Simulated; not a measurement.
## Formation energy and levels of the substitutional impurity S_O in In2O3 (R-3c)

Aim: at which Fermi levels does S_O in In2O3 (R-3c) change its charge? The model is a cell of 80 host atoms with 1 O taken out and 1 S put in.

Program: an electronic-structure code. Level of theory: place-levels on r2SCAN runs: charge-transition levels and formation energies with image-charge correction and potential alignment at the atomic sites; PAW set soft_1. Results are calculated unless marked as measured.

The experiments to compare with:

For In2O3, rhombohedral (corundum-type), from the matched diffraction card and hexagonal indexing (hydrothermally grown microspheres, annealed at 400 C), “Fabrication and performance enhancement of an In2O3/BiVO4 heterojunction for N-butanol gas sensing applications” (2024, pmc:11650617) gives, by UV-visible absorption, Tauc-type extrapolation: band gap (optical gap from linear extrapolation of the absorption edge) 3.08 eV [Tauc-type extrapolation of powder absorption edge; transition type (direct or indirect) …].

### Step 1. The starting structure

The cell holds 80 atoms: 32 In, 47 O and 1 S. Cell: a = 11.607 Å, b = 11.607 Å, c = 11.607 Å, α = 56.7°, β = 56.7°, γ = 56.7°. It derives from In2O3 (space group R-3c). Nearest the centre at fractional (0.523, 0.375, 0.727): S55 at 0.00 Å, In74 at 2.13 Å, In53 at 2.13 Å, In12 at 2.26 Å, In11 at 2.26 Å, O6 at 2.83 Å, O37 at 2.83 Å, O38 at 2.95 Å.

Coordinates:

```xyz
80
Lattice="5.5087 3.1804 9.7090 -5.5087 3.1804 9.7090 0.0000 -6.3609 9.7090" Properties=species:S:1:pos:R:3 pbc="T T T"
In    0.0000    0.0000    9.3634
In    0.0000    0.0000   12.4819
In    0.0000    0.0000    5.2001
In    0.0000    0.0000    2.0816
O    -1.9374   -0.1753    6.0681
O     0.8169    1.7655    6.0681
O     1.1205   -1.5902    6.0681
O     1.9374    0.1753    8.4954
O    -1.1205    1.5902    8.4954
O    -0.8169   -1.7655    8.4954
In    0.0000   -3.1804   14.2179
In    0.0000   -3.1804   17.3364
In    0.0000   -3.1804   10.0546
In    0.0000   -3.1804    6.9361
O    -1.9374   -3.3557   10.9226
O     0.8169   -1.4149   10.9226
O     1.1205   -4.7707   10.9226
O     1.9374   -3.0052   13.3499
O    -1.1205   -1.5902   13.3499
O    -0.8169   -4.9460   13.3499
In   -2.7543    1.5902   14.2179
In   -2.7543    1.5902   17.3364
In   -2.7543    1.5902   10.0546
In   -2.7543    1.5902    6.9361
O    -4.6918    1.4149   10.9226
O    -1.9374    3.3557   10.9226
O    -1.6338    0.0000   10.9226
O    -0.8169    1.7655   13.3499
O    -3.8749    3.1804   13.3499
O    -3.5713   -0.1753   13.3499
In   -2.7543   -1.5902   19.0724
In   -2.7543   -1.5902   22.1909
In   -2.7543   -1.5902   14.9091
In   -2.7543   -1.5902   11.7906
O    -4.6918   -1.7655   15.7771
O    -1.9374    0.1753   15.7771
O    -1.6338   -3.1804   15.7771
O    -0.8169   -1.4149   18.2044
O    -3.8749    0.0000   18.2044
O    -3.5713   -3.3557   18.2044
In    2.7543    1.5902   14.2179
In    2.7543    1.5902   17.3364
In    2.7543    1.5902   10.0546
In    2.7543    1.5902    6.9361
O     0.8169    1.4149   10.9226
O     3.5713    3.3557   10.9226
O     3.8749    0.0000   10.9226
O     4.6918    1.7655   13.3499
O     1.6338    3.1804   13.3499
O     1.9374   -0.1753   13.3499
In    2.7543   -1.5902   19.0724
In    2.7543   -1.5902   22.1909
In    2.7543   -1.5902   14.9091
In    2.7543   -1.5902   11.7906
S     0.8169   -1.7655   15.7771
O     3.5713    0.1753   15.7771
O     3.8749   -3.1804   15.7771
O     4.6918   -1.4149   18.2044
O     1.6338    0.0000   18.2044
O     1.9374   -3.3557   18.2044
In    0.0000    3.1804   19.0724
In    0.0000    3.1804   22.1909
In    0.0000    3.1804   14.9091
In    0.0000    3.1804   11.7906
O    -1.9374    3.0052   15.7771
O     0.8169    4.9460   15.7771
O     1.1205    1.5902   15.7771
O     1.9374    3.3557   18.2044
O    -1.1205    4.7707   18.2044
O    -0.8169    1.4149   18.2044
In    0.0000    0.0000   23.9269
In    0.0000    0.0000   27.0454
In    0.0000    0.0000   19.7636
In    0.0000    0.0000   16.6451
O    -1.9374   -0.1753   20.6316
O     0.8169    1.7655   20.6316
O     1.1205   -1.5902   20.6316
O     1.9374    0.1753   23.0589
O    -1.1205    1.5902   23.0589
O    -0.8169   -1.7655   23.0589
```

Screening for the image-charge correction: ε∞ = (5.22, 5.22, 4.98), ε0 = (12.14, 12.14, 15.15), computed on the host (DFPT, PBEsol, on the r2SCAN cell), and a cell off the functional's own equilibrium shifts the ionic part.

The cell's shortest repeat is 11.0 Å.

### Step 2. The runs of each charge state

A transition level is the Fermi level at which two charge states cost the same, so each charge needs its own total energy, at its own relaxed structure.

Random displacements of about 0.05 Å break the site symmetry at the start, so that the relaxation can reach a distorted minimum if there is one. Forces are taken at one point at (¼, ¼, ¼). The cell holds 1 electron more than the neutral one, with a uniform background that keeps it neutral on the whole. The electron count is odd, so at least one spin is unpaired; this run locks the moment at 1 μB.

The sampling was tested on the host first: at the k-points planned (1x1x1 shifted 0.25 0.25 0.25) its energy lies 0.006 eV an atom from the dense-mesh value, under the bound of 0.02 eV set for this test; that bounds the host's error, not the defect's.

One of the inputs; charge, spin and start change from state to state.

Input file qm1_M1.relax/input.yaml:

```yaml
crystal:
  lattice:
    - [2.75434774, 1.59022343, 4.85449674]
    - [-2.75434774, 1.59022343, 4.85449674]
    - [0.0, -3.1804468, 4.85449676]
  atoms:
    - { symbol: In, position: [0.64293421, 0.64293421, 0.64293421] }
    - { symbol: In, position: [0.85706579, 0.85706579, 0.85706579] }
    - { symbol: In, position: [0.35706579, 0.35706579, 0.35706579] }
    - { symbol: In, position: [0.14293421, 0.14293421, 0.14293421] }
    - { symbol: O, position: [0.04658888, 0.75, 0.45341112] }
    - { symbol: O, position: [0.75, 0.45341112, 0.04658888] }
    - { symbol: O, position: [0.45341112, 0.04658888, 0.75] }
    - { symbol: O, position: [0.95341112, 0.25, 0.54658888] }
    - { symbol: O, position: [0.54658888, 0.95341112, 0.25] }
    - { symbol: O, position: [0.25, 0.54658888, 0.95341112] }
  supercell: [2, 2, 2]
  defects: [{ substitution: { at: 54, symbol: S } }]
total_charge: -1
basis:
  ecutwfc: 500
  xc_grid: 2
hamiltonian:
  xc: r2scan
  pseudopotentials: { kind: paw, paw: { folder: soft_1 } }
kpoints:
  mp_grid: { grid: [1, 1, 1], shift: [0.25, 0.25, 0.25] }
magnetization:
  spin_polarized: true
  initial_magnetization: 1
  spin_locking: { lock_magnetization: hard }
scf:
  occupations: { method: fixed }
  max_iter: 100
output:
  forces: true
  charged_corrections:
    epsilon: [5.22, 5.22, 4.98]
    static_epsilon: [12.14, 12.14, 15.15]
relax:
  f_tol: 0.02
  max_steps: 80
  random_displacement: { amplitude: 0.05, seed: 6866 }
checkpoint:
  write: "../qm1_M1.relax.run"
  compress: false
  write_wavefunctions: true
  write_every: 100000
```

Run with:

```
> dft run input.yaml --threads 8 --pin off --max-ram 15073MiB --backend cpu --events-out ev --progress --plain --runs-dir out
```

The relaxed structure is kept and the sampling changed to a 2×2×2 shifted mesh.

The run of this state that the levels use, under r2SCAN:

Input file qm1_M1.point/input.yaml:

```yaml
crystal:
  checkpoint: "../qm1_M1.relax.run"
  host: checkpoint
total_charge: -1
basis:
  ecutwfc: 500
  xc_grid: 2
hamiltonian:
  xc: r2scan
  pseudopotentials: { kind: paw, paw: { folder: soft_1 } }
kpoints:
  mp_grid: { grid: [2, 2, 2], shift: [0.5, 0.5, 0.5] }
magnetization:
  spin_polarized: true
  initial_magnetization: 1
  spin_locking: { lock_magnetization: hard }
scf:
  occupations: { method: fermi_dirac, width: 0.01 }
  max_iter: 100
output:
  forces: true
  eigenvalues: true
  charged_corrections:
    epsilon: [5.22, 5.22, 4.98]
    static_epsilon: [12.14, 12.14, 15.15]
    defect_position: [0.523294, 0.375, 0.726706]
  eigenstates: { localisation: true }
  populations: true
  efg: {}
  band_densities: [{ bands: [v1, v1] }, { bands: [c1, c1] }]
  write_density: true
  write_potential: true
  volumetric_format: npy
  elf: true
checkpoint:
  read: "../qm1_M1.relax.run"
  write: "../qm1_M1.point.run"
  compress: false
  write_wavefunctions: false
  write_every: 100000
```

Relaxations under r2SCAN at one point at (¼, ¼, ¼); times on 8 threads of AMD EPYC 7R32 (Zen 2), shared host:

```csv
charge,moment (μB),occupations,outcome,steps,largest displacement against the far atoms (Å),time
−1,1,fixed,converged,5,0.31,3.7 min
0,0,fixed,converged,5,0.30,1.7 min
+1,1,fixed,converged,12,0.36,11 min
```

Single points under r2SCAN at a 2×2×2 shifted mesh; times on 8 threads of AMD EPYC 7R32 (Zen 2), shared host:

| charge | moment (μB) | occupations | outcome | time |
| --- | --- | --- | --- | --- |
| −1 | 1 | fermi-dirac | converged | 3.9 min |
| 0 | 0 | fermi-dirac | converged | 1.7 min |
| +1 | 1 | fermi-dirac | converged | 4.7 min |

Distances (Å) from S55 to the nearest atoms after relaxation with r2SCAN:

```
charge  moment (μB)       1.       2.       3.       4.      5.      6.
    −1            1  In 2.36  In 2.36  In 2.49  In 2.49  O 2.99  O 2.99
     0            0  In 2.36  In 2.36  In 2.48  In 2.48  O 2.99  O 2.99
    +1            1  In 2.38  In 2.39  In 2.52  In 2.62  O 2.87  O 2.99
```

### Step 3. Levels against the band edges, r2SCAN

A charged cell interacts with its images and the background, and its potential has another zero than the host's. place-levels removes the first by a point-charge model, screened by the static dielectric constant since the ions have relaxed around the charge, and the second by comparing potentials at atoms far from the defect.

The host is a run of the defect-free crystal in the same cutoffs, grids and k-points, so that basis and sampling errors cancel in part in the differences. The host is run in a cell of 10 atoms on a matching mesh. Its band edges are searched through the zone by a band path, so the gap is smaller than, or equal to, that on the mesh. Chemical potentials are energies per atom of O (O2 molecule) and S (S12 rings, Pnnm, not the stable S8 form), run with the same functional and cutoff.

Input file levels.point.yaml:

```yaml
host:
  run: host.point.run
states: [qm1_M1.point.run, q0.point.run, qp1_M1.point.run]
geometry_from:
  qm1_M1.point.run: qm1_M1.relax.run
  q0.point.run: q0.relax.run
  qp1_M1.point.run: qp1_M1.relax.run
  host.point.run: host.relax.run
chemical_potentials:
  O:
    energy: -565.989614
    dataset: <sha256 of the dataset>
  S:
    energy: -905.804739
    dataset: "<sha256 of the dataset>"
epsilon: [5.22, 5.22, 4.98]
static_epsilon: [12.14, 12.14, 15.15]
vertical:
  - { from: qm1_M1.point.run, to: qm1_M1.point_neutral.run }
  - { from: qp1_M1.point.run, to: qp1_M1.point_neutral.run }
```

Run with:

```
> dft place-levels levels.point.yaml -- --threads 8 --pin off --max-ram 15073MiB
```

Numbers of over 12 decimals in the logs are rounded to 6 here.

What it wrote:

```text
[... repeated set-up lines and file paths are left out, and long positions are rounded to six places ...]
(+1/0) 0.305 eV above the valence edge, 1.496 eV under the conduction edge
(0/-1) 1.815 eV above the valence edge (+3.155 eV without the band-filling correction), in the conduction band
formation energy of charge +1: +3.028 eV with the Fermi level at the valence edge
formation energy of charge 0: +3.334 eV with the Fermi level at the valence edge
formation energy of charge -1: +5.149 eV with the Fermi level at the valence edge
vertical -1 to 0: no energy, since no alignment is typed
  the change from vertical[0].from (qm1_M1.point.run) to vertical[0].to (qm1_M1.point_neutral.run): by its potential at epsilon [5.22, 5.22, 4.98] it stands at 0.992 0.875 0.258, with an rms radius of about 7.0 Å (4.1 3.9 4.1 Å across the planes of the cell's [...]
vertical +1 to 0: no energy, since no alignment is typed
  the change from vertical[1].from (qp1_M1.point.run) to vertical[1].to (qp1_M1.point_neutral.run): by its potential at epsilon [5.22, 5.22, 4.98] it stands at 0.544 0.359 0.685, with an rms radius of about 1.9 Å (0.8 0.9 1.5 Å across the planes of the cell's [...]
  edges by r2scan, gap 1.801 eV; the host is sampled to repeats of 22.03 Å
  the defect's cells are sampled to repeats of 22.03 Å, like sampling
  charge +1: -207238.7800 eV with its correction of +0.272 eV, at epsilon [12.14, 12.14, 15.15], aligned at sites: +0.1143 eV, mean over 29 atomic sites at or beyond 5.51 Å from the host's site at [0.5235, 0.3750, 0.7265] by the defect at [0.5233, 0.3750, [...]
  charge 0: +0.000 eV for its dipole among its images, +0.000 omitted
  charge -1: -207218.3612 eV with its correction of -0.050 eV, at epsilon [12.14, 12.14, 15.15], aligned at sites: +0.2077 eV, mean over 29 atomic sites at or beyond 5.51 Å from the host's site at [0.5235, 0.3750, 0.7265] by the defect at [0.5233, 0.3750, [...]
  of states[2] (qp1_M1.point.run): its displacements don't fall off away from the defect: farther atoms stand 0.032 Å off the host's places. [...]
  of states[1] (q0.point.run): its displacements don't fall off away from the defect: farther atoms stand 0.015 Å off the host's places. [...]
  of states[0] (qm1_M1.point.run): it parts from the run at its places by a charge that spreads by about 4.1 Å along one vector (1.6 Å or more is wide), by its potential at epsilon [5.22, 5.22, 4.98], taken for that of held ions (one typed too small widens [...]
  of vertical[0].from (qm1_M1.point.run): its displacements don't fall off away from the defect: farther atoms stand 0.026 Å off the host's places. [...]
  of vertical[0].to (qm1_M1.point_neutral.run): its displacements don't fall off away from the defect: farther atoms stand 0.026 Å off the host's places. [...]
  of vertical[1].from (qp1_M1.point.run): its displacements don't fall off away from the defect: farther atoms stand 0.032 Å off the host's places. [...]
  of vertical[1].to (qp1_M1.point_neutral.run): its displacements don't fall off away from the defect: farther atoms stand 0.032 Å off the host's places. [...]
```

It took 0.46 s on 8 threads of AMD EPYC 7R32 (Zen 2), shared host.

(Continued in part 2 of 2.)

[Logs are printed without paths, hosts, clocks, repeated set-up lines and the standing remarks that a program may print on its own settings, such as how far it seeks lower states.]

[Hosts, paths, dates, database ids (printed as entryN), source tags and the programs' standing remarks are cut or masked in the printed files.]

[Where a table of states has a column of steps, it counts the stored structures, which are thinned; the runs took as many ionic steps or more.]

[A defect's name tells the site on which it was built; relaxed atoms can leave that site.]

[For some hosts the program warned that the k-mesh of the response run may be too coarse for force constants and the static dielectric constant; such warnings are not shown here.]
